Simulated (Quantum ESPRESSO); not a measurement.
# BN under biaxial strain, [111] free

How do the gap, the valleys and the masses of BN change in a film strained to its substrate, grown along [111]? The cell was relaxed beforehand at this level; its volume lies 1.5 % under that of the starting entry.

Calculated with Quantum ESPRESSO 7.5; DFT PBEsol, scalar-relativistic, plane waves, GBRV ultrasoft pseudopotentials.

### 1. Starting point

Symmetry: F-43m, No. 216, cubic system. The conventional cell has a = 3.607 Å, b = 3.607 Å, c = 3.607 Å, α = 90.00°, β = 90.00°, γ = 90.00°. Nearest to B lie 4 N at 1.56 Å. Nearest to N lie 4 B at 1.56 Å. Farther neighbours and most contacts between anions are not listed.

### 2. Ground state

The ground state of the cell from which the strained cells are made.

Input file scf.in:

```
&CONTROL
  calculation = 'scf'
  prefix      = 'x'
  outdir      = './tmp'
  pseudo_dir  = './pseudo'
  tprnfor     = .true.
  tstress     = .true.
/
&SYSTEM
  ibrav       = 0
  nat         = 2
  ntyp        = 2
  ecutwfc     = 45.0
  ecutrho     = 270.0
  occupations = 'fixed'
  nbnd        = 6
/
&ELECTRONS
  conv_thr         = 1.0d-12
  mixing_beta      = 0.7
  electron_maxstep = 100
/
ATOMIC_SPECIES
 B      10.8100  B.upf
 N      14.0070  N.upf
CELL_PARAMETERS angstrom
     0.000000000    1.803680610    1.803680610
     1.803680610    0.000000000    1.803680610
     1.803680610    1.803680610    0.000000000
ATOMIC_POSITIONS crystal
 B      0.000000000   0.000000000   0.000000000
 N      0.250000000   0.250000000   0.250000000
K_POINTS automatic
 8 8 8 0 0 0
```

On the command line:

```
> OMP_NUM_THREADS=1 mpirun -n 3 pw.x -nk 3 -in scf.in > scf.out
```

The log of the run:

```text
Program PWSCF v.7.5

     This program is part of the open-source Quantum ESPRESSO suite
     for quantum simulation of materials; please cite
         "P. Giannozzi et al., J. Phys.:Condens. Matter 21 395502 (2009);
         "P. Giannozzi et al., J. Phys.:Condens. Matter 29 465901 (2017);
         "P. Giannozzi et al., J. Chem. Phys. 152 154105 (2020);
     in publications or presentations arising from this work. More details at

     Message from routine setup:
[...]
Total force =     0.000000     Total SCF correction =     0.000000

     Computing stress (Cartesian axis) and pressure

          total   stress  (Ry/bohr**3)                   (kbar)     P=        0.23
[...]
0.00000000   0.00000159   0.00000000            0.00        0.23        0.00
   0.00000000   0.00000000   0.00000159            0.00        0.00        0.23

     Writing all to output data dir ./tmp/x.save/ :
     XML data file, charge density, pseudopotentials, collected wavefunctions

   JOB DONE.
[key lines of the parts left out:]
!    total energy              =     -26.64809740 Ry
convergence has been achieved in  11 iterations
```

Wall time 3.3 s (3 MPI ranks of Intel Xeon at 2.80GHz (Skylake/Cascade Lake), shared host); peak memory 0.08 GiB; 8.4 s of CPU time.

A gap read on the k-mesh alone can miss the band edges.

This step gave:

```yaml
free_energy: -362.5658 eV
energy_per_atom: -181.2829 eV
volume_per_atom: 5.868 Å³
pressure: 0.02300 GPa
gap_on_the_ground_state_mesh: 4.291 eV
```

At this level the gap is 4.29 eV on the k-mesh of the self-consistent run, which can miss the band edges.

### 3. Cell, strain +0 %

The unstrained member of the series.

Edit scf.in of step 2 so:

```diff
@@ -14,7 +14,8 @@
   ecutrho     = 270.0
-  occupations = 'fixed'
-  nbnd        = 6
+  occupations = 'smearing'
+  smearing    = 'gaussian'
+  degauss     = 0.001
 /
 &ELECTRONS
-  conv_thr         = 1.0d-12
+  conv_thr         = 1.0d-10
   mixing_beta      = 0.7
@@ -26,5 +27,5 @@
 CELL_PARAMETERS angstrom
-     0.000000000    1.803680610    1.803680610
-     1.803680610    0.000000000    1.803680610
-     1.803680610    1.803680610    0.000000000
+     0.000027717    1.803708327    1.803708327
+     1.803708327    0.000027717    1.803708327
+     1.803708327    1.803708327    0.000027717
 ATOMIC_POSITIONS crystal
```

The log of the run:

```text
[banner, memory and clock lines left out]
Program PWSCF v.7.5

     Message from routine setup:
     using ibrav=0 with symmetry is DISCOURAGED, use correct ibrav instead

     G-vector sticks info

     bravais-lattice index     =            0
     lattice parameter (alat)  =       4.8204  a.u.
     unit-cell volume          =      79.1982 (a.u.)^3
     number of atoms/cell      =            2
     number of atomic types    =            2
[...]
Total force =     0.000004     Total SCF correction =     0.000000

     Computing stress (Cartesian axis) and pressure

          total   stress  (Ry/bohr**3)                   (kbar)     P=        0.14
   0.00000095  -0.00000048  -0.00000048            0.14       -0.07       -0.07
  -0.00000048   0.00000095  -0.00000048           -0.07        0.14       -0.07
  -0.00000048  -0.00000048   0.00000095           -0.07       -0.07        0.14

     XML data file, charge density, pseudopotentials, collected wavefunctions
[key lines of the parts left out:]
!    total energy              =     -26.64809740 Ry
the Fermi energy is    14.8951 ev
convergence has been achieved in   8 iterations
```

Wall time 4.2 s (3 MPI ranks); peak memory 0.08 GiB.

The pressure is 0.01 GPa.

The run ends at a pressure of 0.01 GPa.

### 4. Band edges, strain +0 %

The curvature is taken from levels at small steps around each extremum, in 13 directions and at two step lengths.

Input file bands.in:

```
&CONTROL
  verbosity = 'high'
  calculation = 'bands'
  prefix      = 'x'
  outdir      = './tmp'
  pseudo_dir  = './pseudo'
/
&SYSTEM
  nbnd = 12
  ibrav       = 0
  nat         = 2
  ntyp        = 2
  ecutwfc     = 45.0
  ecutrho     = 270.0
  occupations = 'smearing'
  smearing    = 'gaussian'
  degauss     = 0.001
/
&ELECTRONS
  diago_full_acc = .true.
  diago_thr_init = 1.0d-9
  conv_thr         = 1.0d-10
  mixing_beta      = 0.7
  electron_maxstep = 100
/
ATOMIC_SPECIES
 B      10.8100  B.upf
 N      14.0070  N.upf
CELL_PARAMETERS angstrom
     0.000027717    1.803708327    1.803708327
     1.803708327    0.000027717    1.803708327
     1.803708327    1.803708327    0.000027717
ATOMIC_POSITIONS crystal
 B      0.000000000   0.000000000   0.000000000
 N      0.250000000   0.250000000   0.250000000
K_POINTS crystal
 159
   0.000000000 -0.500000000 -0.500000000 1
   0.000000177 -0.488517236 -0.488517236 1
   0.011482764 -0.499999823 -0.488517236 1
   0.011482764 -0.488517236 -0.499999823 1
   0.008119665 -0.491880335 -0.483760920 1
  -0.008119415 -0.491880585 -0.500000000 1
   0.008119665 -0.483760920 -0.491880335 1
  -0.008119415 -0.500000000 -0.491880585 1
      [... 151 more points cut here ...]
```

On the command line:

```
> OMP_NUM_THREADS=1 mpirun -n 3 pw.x -nk 3 -in bands.in > bands.out
```

The log of the run:

```text
[banner, memory and clock lines left out]
Program PWSCF v.7.5

     Atomic positions and unit cell read from directory:
     ./tmp/x.save/

     Message from routine setup:
     using ibrav=0 with symmetry is DISCOURAGED, use correct ibrav instead

     G-vector sticks info

     bravais-lattice index     =            0
     lattice parameter (alat)  =       4.8204  a.u.
     unit-cell volume          =      79.1982 (a.u.)^3
     number of atoms/cell      =            2
     number of atomic types    =            2
     number of electrons       =         8.00
[...]
31.9682  38.5262  44.8096  44.8096

          k =-0.7071 0.0162 0.0000 (   398 PWs)   bands (ev):

    -3.3998   2.2250   6.2474   6.2499  15.5425  20.3718  29.2161  29.2283
    31.9684  38.5113  44.7493  44.7879

          k =-0.7071 0.0000 0.0162 (   398 PWs)   bands (ev):

    -3.3998   2.2250   6.2474   6.2499  15.5425  20.3718  29.2161  29.2283
    31.9684  38.5113  44.7493  44.7879

     [... levels at further points cut ...]
          k = 0.0530 0.0155-0.0188 (   409 PWs)   bands (ev):

    -9.0331  10.9731  11.1045  11.1686  19.9794  20.1909  20.2007  21.8121
    35.6997  37.1747  38.4244  39.4627

     XML data file, pseudopotentials, collected wavefunctions
```

Wall time 6.3 s (3 MPI ranks); peak memory 0.08 GiB; 18 s of CPU time.

Principal masses from central differences at 0.008 and 0.03 1/Å; none where several bands meet, where no mass tensor could be fitted or where the gap at the point is too small for a parabola; 0.04 and 0.08 1/Å away from Γ, extrapolated to zero step, since the plane-wave count jumps with k; further search points (duplicates, points on the flank of a listed extremum, points without a mass tensor) are left out. Band extrema:

```csv
band,point,k1,k2,k3,valleys in the zone,degeneracy,E - E_VBM (eV),direct gap there (eV),m1 (m_e),m2 (m_e),m3 (m_e),DOS mass of one valley (m_e),conductivity mass (m_e),non-parabolicity (1/eV)
conduction,"(0,-0.5,-0.5)",0,-0.5,-0.5,3,1,4.291,9.264,0.295,0.295,0.894,0.427,0.379,-
valence,Γ,0,0,0,1,3,0,8.799,-,-,-,-,-,-
```

The gap is 4.291 eV.

### 5. Cell, strain -0.5 %

The strain in the plane is imposed. The free axis is adjusted in a few runs until its stress vanishes, with the ions relaxed where symmetry leaves them free; the last run is shown.

Input file relax.in:

```
&CONTROL
  calculation   = 'relax'
  prefix        = 'x'
  outdir        = './tmp'
  pseudo_dir    = './pseudo'
  tprnfor       = .true.
  tstress       = .true.
  forc_conv_thr = 1.5d-04
  etot_conv_thr = 1.0d-06
  nstep         = 40
/
&SYSTEM
  ibrav       = 0
  nat         = 2
  ntyp        = 2
  ecutwfc     = 45.0
  ecutrho     = 270.0
  occupations = 'smearing'
  smearing    = 'gaussian'
  degauss     = 0.001
/
&ELECTRONS
  conv_thr         = 1.0d-10
  mixing_beta      = 0.7
  electron_maxstep = 100
/
&IONS
/
ATOMIC_SPECIES
 B      10.8100  B.upf
 N      14.0070  N.upf
CELL_PARAMETERS angstrom
     0.007031132    1.801693339    1.801693339
     1.801693339    0.007031132    1.801693339
     1.801693339    1.801693339    0.007031132
ATOMIC_POSITIONS crystal
 B      0.000000000   0.000000000   0.000000000
 N      0.250000000   0.250000000   0.250000000
K_POINTS automatic
 8 8 8 0 0 0
```

On the command line:

```
> OMP_NUM_THREADS=1 mpirun -n 3 pw.x -nk 3 -in relax.in > relax.out
```

The log of the run:

```text
[banner, memory and clock lines left out]
Program PWSCF v.7.5

     Message from routine setup:
     using ibrav=0 with symmetry is DISCOURAGED, use correct ibrav instead

     G-vector sticks info

     bravais-lattice index     =            0
     lattice parameter (alat)  =       4.8150  a.u.
     unit-cell volume          =      78.4729 (a.u.)^3
     number of atoms/cell      =            2
     number of atomic types    =            2
[...]
bfgs converged in   2 scf cycles and   1 bfgs steps
     (criteria: energy <  1.0E-06 Ry, force <  1.5E-04 Ry/Bohr)

     End of BFGS Geometry Optimization

     Final energy             =     -26.6479448929 Ry

     File ./tmp/x.bfgs deleted, as requested
Begin final coordinates

ATOMIC_POSITIONS (crystal)
B                0.0000593035        0.0000593035        0.0000593035
N                0.2499406965        0.2499406965        0.2499406965
End final coordinates

     XML data file, charge density, pseudopotentials, collected wavefunctions
[key lines of the parts left out:]
!    total energy              =     -26.64794489 Ry
the Fermi energy is    15.0937 ev
convergence has been achieved in   4 iterations
```

It took 4.8 s on 3 MPI ranks; peak memory 0.2 GiB; 13 s of CPU time.

Hardly anything moved in the relaxation; the energy changed by under 0.2 meV an atom.

With a free strain of +0.08 %, built into this cell, the stress on the free axis is gone.

### 6. Band edges, strain -0.5 %

Input file bands.in:

```
&CONTROL
  verbosity = 'high'
  calculation   = 'bands'
  prefix        = 'x'
  outdir        = './tmp'
  pseudo_dir    = './pseudo'
/
&SYSTEM
  nbnd = 12
  ibrav       = 0
  nat         = 2
  ntyp        = 2
  ecutwfc     = 45.0
  ecutrho     = 270.0
  occupations = 'smearing'
  smearing    = 'gaussian'
  degauss     = 0.001
/
&ELECTRONS
  diago_full_acc = .true.
  diago_thr_init = 1.0d-9
  conv_thr         = 1.0d-10
  mixing_beta      = 0.7
  electron_maxstep = 100
/
ATOMIC_SPECIES
 B      10.8100  B.upf
 N      14.0070  N.upf
CELL_PARAMETERS angstrom
     0.007031132    1.801693339    1.801693339
     1.801693339    0.007031132    1.801693339
     1.801693339    1.801693339    0.007031132
ATOMIC_POSITIONS crystal
 B      0.000059304   0.000059304   0.000059304
 N      0.249940696   0.249940696   0.249940696
K_POINTS crystal
 212
   0.000000000  0.500000000  0.500000000 1
   0.000044761  0.511469936  0.511469936 1
   0.011469936  0.500044762  0.511469936 1
   0.011469936  0.511469936  0.500044762 1
   0.008142121  0.508142121  0.516220939 1
  -0.008078818  0.508078818  0.500000000 1
   0.008142121  0.516220939  0.508142121 1
  -0.008078818  0.500000000  0.508078818 1
      [... 204 more points cut here ...]
```

On the command line:

```
> OMP_NUM_THREADS=1 mpirun -n 3 pw.x -nk 3 -in bands.in > bands.out
```

The log of the run:

```text
[banner, memory and clock lines left out]
Program PWSCF v.7.5

     Atomic positions and unit cell read from directory:
     ./tmp/x.save/

     Message from routine setup:
     using ibrav=0 with symmetry is DISCOURAGED, use correct ibrav instead

     G-vector sticks info

     bravais-lattice index     =            0
     lattice parameter (alat)  =       4.8150  a.u.
     unit-cell volume          =      78.4729 (a.u.)^3
     number of atoms/cell      =            2
     number of atomic types    =            2
     number of electrons       =         8.00
[...]
32.2797  38.8753  45.1236  45.1250

          k = 0.7085 0.0148-0.0014 (   391 PWs)   bands (ev):

    -3.2999   2.3131   6.3133   6.3908  15.7002  20.5730  29.5016  29.5196
    32.2798  38.8600  45.0622  45.1042

          k = 0.7085-0.0014 0.0148 (   391 PWs)   bands (ev):

    -3.2999   2.3131   6.3133   6.3908  15.7002  20.5730  29.5016  29.5196
    32.2798  38.8600  45.0622  45.1042

     [... levels at further points cut ...]
          k = 0.0205-0.0170-0.0240 (   407 PWs)   bands (ev):

    -9.0248  11.2656  11.3349  11.3679  20.1451  20.3015  20.3160  22.0096
    36.1404  38.3478  38.5491  39.6708

     XML data file, pseudopotentials, collected wavefunctions
```

The job ended after 7.3 s (3 MPI ranks; peak memory 0.2 GiB).

Principal masses from central differences at 0.008 and 0.03 1/Å; none where several bands meet, where no mass tensor could be fitted or where the gap at the point is too small for a parabola; 0.04 and 0.08 1/Å away from Γ, extrapolated to zero step, since the plane-wave count jumps with k; further search points (duplicates, points on the flank of a listed extremum, points without a mass tensor) are left out. Band extrema:

```csv
band,point,k1,k2,k3,valleys in the zone,degeneracy,E - E_VBM (eV),direct gap there (eV),m1 (m_e),m2 (m_e),m3 (m_e),DOS mass of one valley (m_e),conductivity mass (m_e),non-parabolicity (1/eV)
conduction,"(0,0.5,0.5)",0,0.5,0.5,3,1,4.288,9.279,0.288,0.299,0.884,0.424,0.378,-
valence,Γ,0,0,0,1,2,0,8.72,-,-,-,-,-,-
```

The gap is 4.288 eV, -4 meV against the first member of the series.

### 7. Cell, strain +0.5 %

Edit relax.in of step 5 so:

```diff
@@ -32,5 +32,5 @@
 CELL_PARAMETERS angstrom
-     0.007031132    1.801693339    1.801693339
-     1.801693339    0.007031132    1.801693339
-     1.801693339    1.801693339    0.007031132
+    -0.006966058    1.805732955    1.805732955
+     1.805732955   -0.006966058    1.805732955
+     1.805732955    1.805732955   -0.006966058
 ATOMIC_POSITIONS crystal
```

On the command line:

```
> OMP_NUM_THREADS=1 mpirun -n 3 pw.x -nk 3 -in relax.in > relax.out
```

The log of the run:

```text
[banner, memory and clock lines left out]
Program PWSCF v.7.5

     Message from routine setup:
     using ibrav=0 with symmetry is DISCOURAGED, use correct ibrav instead

     G-vector sticks info

     bravais-lattice index     =            0
     lattice parameter (alat)  =       4.8258  a.u.
     unit-cell volume          =      79.9269 (a.u.)^3
     number of atoms/cell      =            2
     number of atomic types    =            2
[...]
bfgs converged in   2 scf cycles and   1 bfgs steps
     (criteria: energy <  1.0E-06 Ry, force <  1.5E-04 Ry/Bohr)

     End of BFGS Geometry Optimization

     Final energy             =     -26.6479633348 Ry

     File ./tmp/x.bfgs deleted, as requested
Begin final coordinates

ATOMIC_POSITIONS (crystal)
B               -0.0000495508       -0.0000495508       -0.0000495508
N                0.2500495508        0.2500495508        0.2500495508
End final coordinates

     XML data file, charge density, pseudopotentials, collected wavefunctions
[key lines of the parts left out:]
!    total energy              =     -26.64796333 Ry
the Fermi energy is    14.6985 ev
convergence has been achieved in   3 iterations
```

The job ended after 5.4 s (3 MPI ranks; peak memory 0.2 GiB; 15 s of CPU time).

Hardly anything moved in the relaxation; the energy changed by under 0.2 meV an atom.

With a free strain of -0.08 %, built into this cell, the stress on the free axis is gone.

### 8. Band edges, strain +0.5 %

Input file bands.in:

```
&CONTROL
  verbosity = 'high'
  calculation   = 'bands'
  prefix        = 'x'
  outdir        = './tmp'
  pseudo_dir    = './pseudo'
/
&SYSTEM
  nbnd = 12
  ibrav       = 0
  nat         = 2
  ntyp        = 2
  ecutwfc     = 45.0
  ecutrho     = 270.0
  occupations = 'smearing'
  smearing    = 'gaussian'
  degauss     = 0.001
/
&ELECTRONS
  diago_full_acc = .true.
  diago_thr_init = 1.0d-9
  conv_thr         = 1.0d-10
  mixing_beta      = 0.7
  electron_maxstep = 100
/
ATOMIC_SPECIES
 B      10.8100  B.upf
 N      14.0070  N.upf
CELL_PARAMETERS angstrom
    -0.006966058    1.805732955    1.805732955
     1.805732955   -0.006966058    1.805732955
     1.805732955    1.805732955   -0.006966058
ATOMIC_POSITIONS crystal
 B     -0.000049551  -0.000049551  -0.000049551
 N      0.250049551   0.250049551   0.250049551
K_POINTS crystal
 212
   0.000000000  0.500000000  0.500000000 1
  -0.000044347  0.511495653  0.511495653 1
   0.011495653  0.499955653  0.511495653 1
   0.011495653  0.511495653  0.499955653 1
   0.008097296  0.508097296  0.516257308 1
  -0.008160013  0.508160012  0.500000000 1
   0.008097296  0.516257308  0.508097296 1
  -0.008160013  0.500000000  0.508160012 1
      [... 204 more points cut here ...]
```

On the command line:

```
> OMP_NUM_THREADS=1 mpirun -n 3 pw.x -nk 3 -in bands.in > bands.out
```

The log of the run:

```text
[banner, memory and clock lines left out]
Program PWSCF v.7.5

     Atomic positions and unit cell read from directory:
     ./tmp/x.save/

     Message from routine setup:
     using ibrav=0 with symmetry is DISCOURAGED, use correct ibrav instead

     G-vector sticks info

     bravais-lattice index     =            0
     lattice parameter (alat)  =       4.8258  a.u.
     unit-cell volume          =      79.9269 (a.u.)^3
     number of atoms/cell      =            2
     number of atomic types    =            2
     number of electrons       =         8.00
[...]
31.6677  38.1815  44.4947  44.4988

          k = 0.7058 0.0176 0.0014 (   409 PWs)   bands (ev):

    -3.4986   2.1379   6.1095   6.1847  15.3848  20.1754  28.9245  28.9408
    31.6677  38.1667  44.4350  44.4768

          k = 0.7058 0.0014 0.0176 (   409 PWs)   bands (ev):

    -3.4986   2.1379   6.1095   6.1847  15.3848  20.1754  28.9245  28.9408
    31.6677  38.1667  44.4350  44.4768

     [... levels at further points cut ...]
          k = 0.0374-0.0002-0.0340 (   411 PWs)   bands (ev):

    -9.0898  10.8639  10.9692  11.0803  19.8214  19.8785  20.0274  21.4790
    35.4683  37.2769  37.9425  39.2572

     XML data file, pseudopotentials, collected wavefunctions
```

Run time: 8.3 s. Hardware: 3 MPI ranks; peak memory 0.2 GiB.

Principal masses from central differences at 0.008 and 0.03 1/Å; none where several bands meet, where no mass tensor could be fitted or where the gap at the point is too small for a parabola; 0.04 and 0.08 1/Å away from Γ, extrapolated to zero step, since the plane-wave count jumps with k; further search points (duplicates, points on the flank of a listed extremum, points without a mass tensor) are left out; none for the valence maximum, since another band lies close below it and the curvature changes within a few kT or between the two step lengths. Band extrema:

```
      band        point  k1   k2   k3  valleys in the zone  degeneracy  E - E_VBM (eV)  direct gap there (eV)  m1 (m_e)  m2 (m_e)  m3 (m_e)  DOS mass of one valley (m_e)  conductivity mass (m_e)  non-parabolicity (1/eV)
conduction  (0,0.5,0.5)   0  0.5  0.5                    3           1            4.26                   9.17     0.289       0.3     0.888                         0.425                    0.379                        -
   valence            Γ   0    0    0                    1           1               0                  8.686         -         -         -                             -                        -                        -
```

The gap is 4.260 eV, -32 meV against the first member of the series.

(Continued in part 2 of 3.)

[Launcher and loader lines and one remark on files are left out of these logs.]

[Logs are printed without paths, hosts, clocks, repeated set-up lines and the standing remarks that a program may print on its own settings, such as how far it seeks lower states.]

[Hosts, paths, dates, database ids (printed as entryN), source tags and the programs' standing remarks are cut or masked in the printed files.]
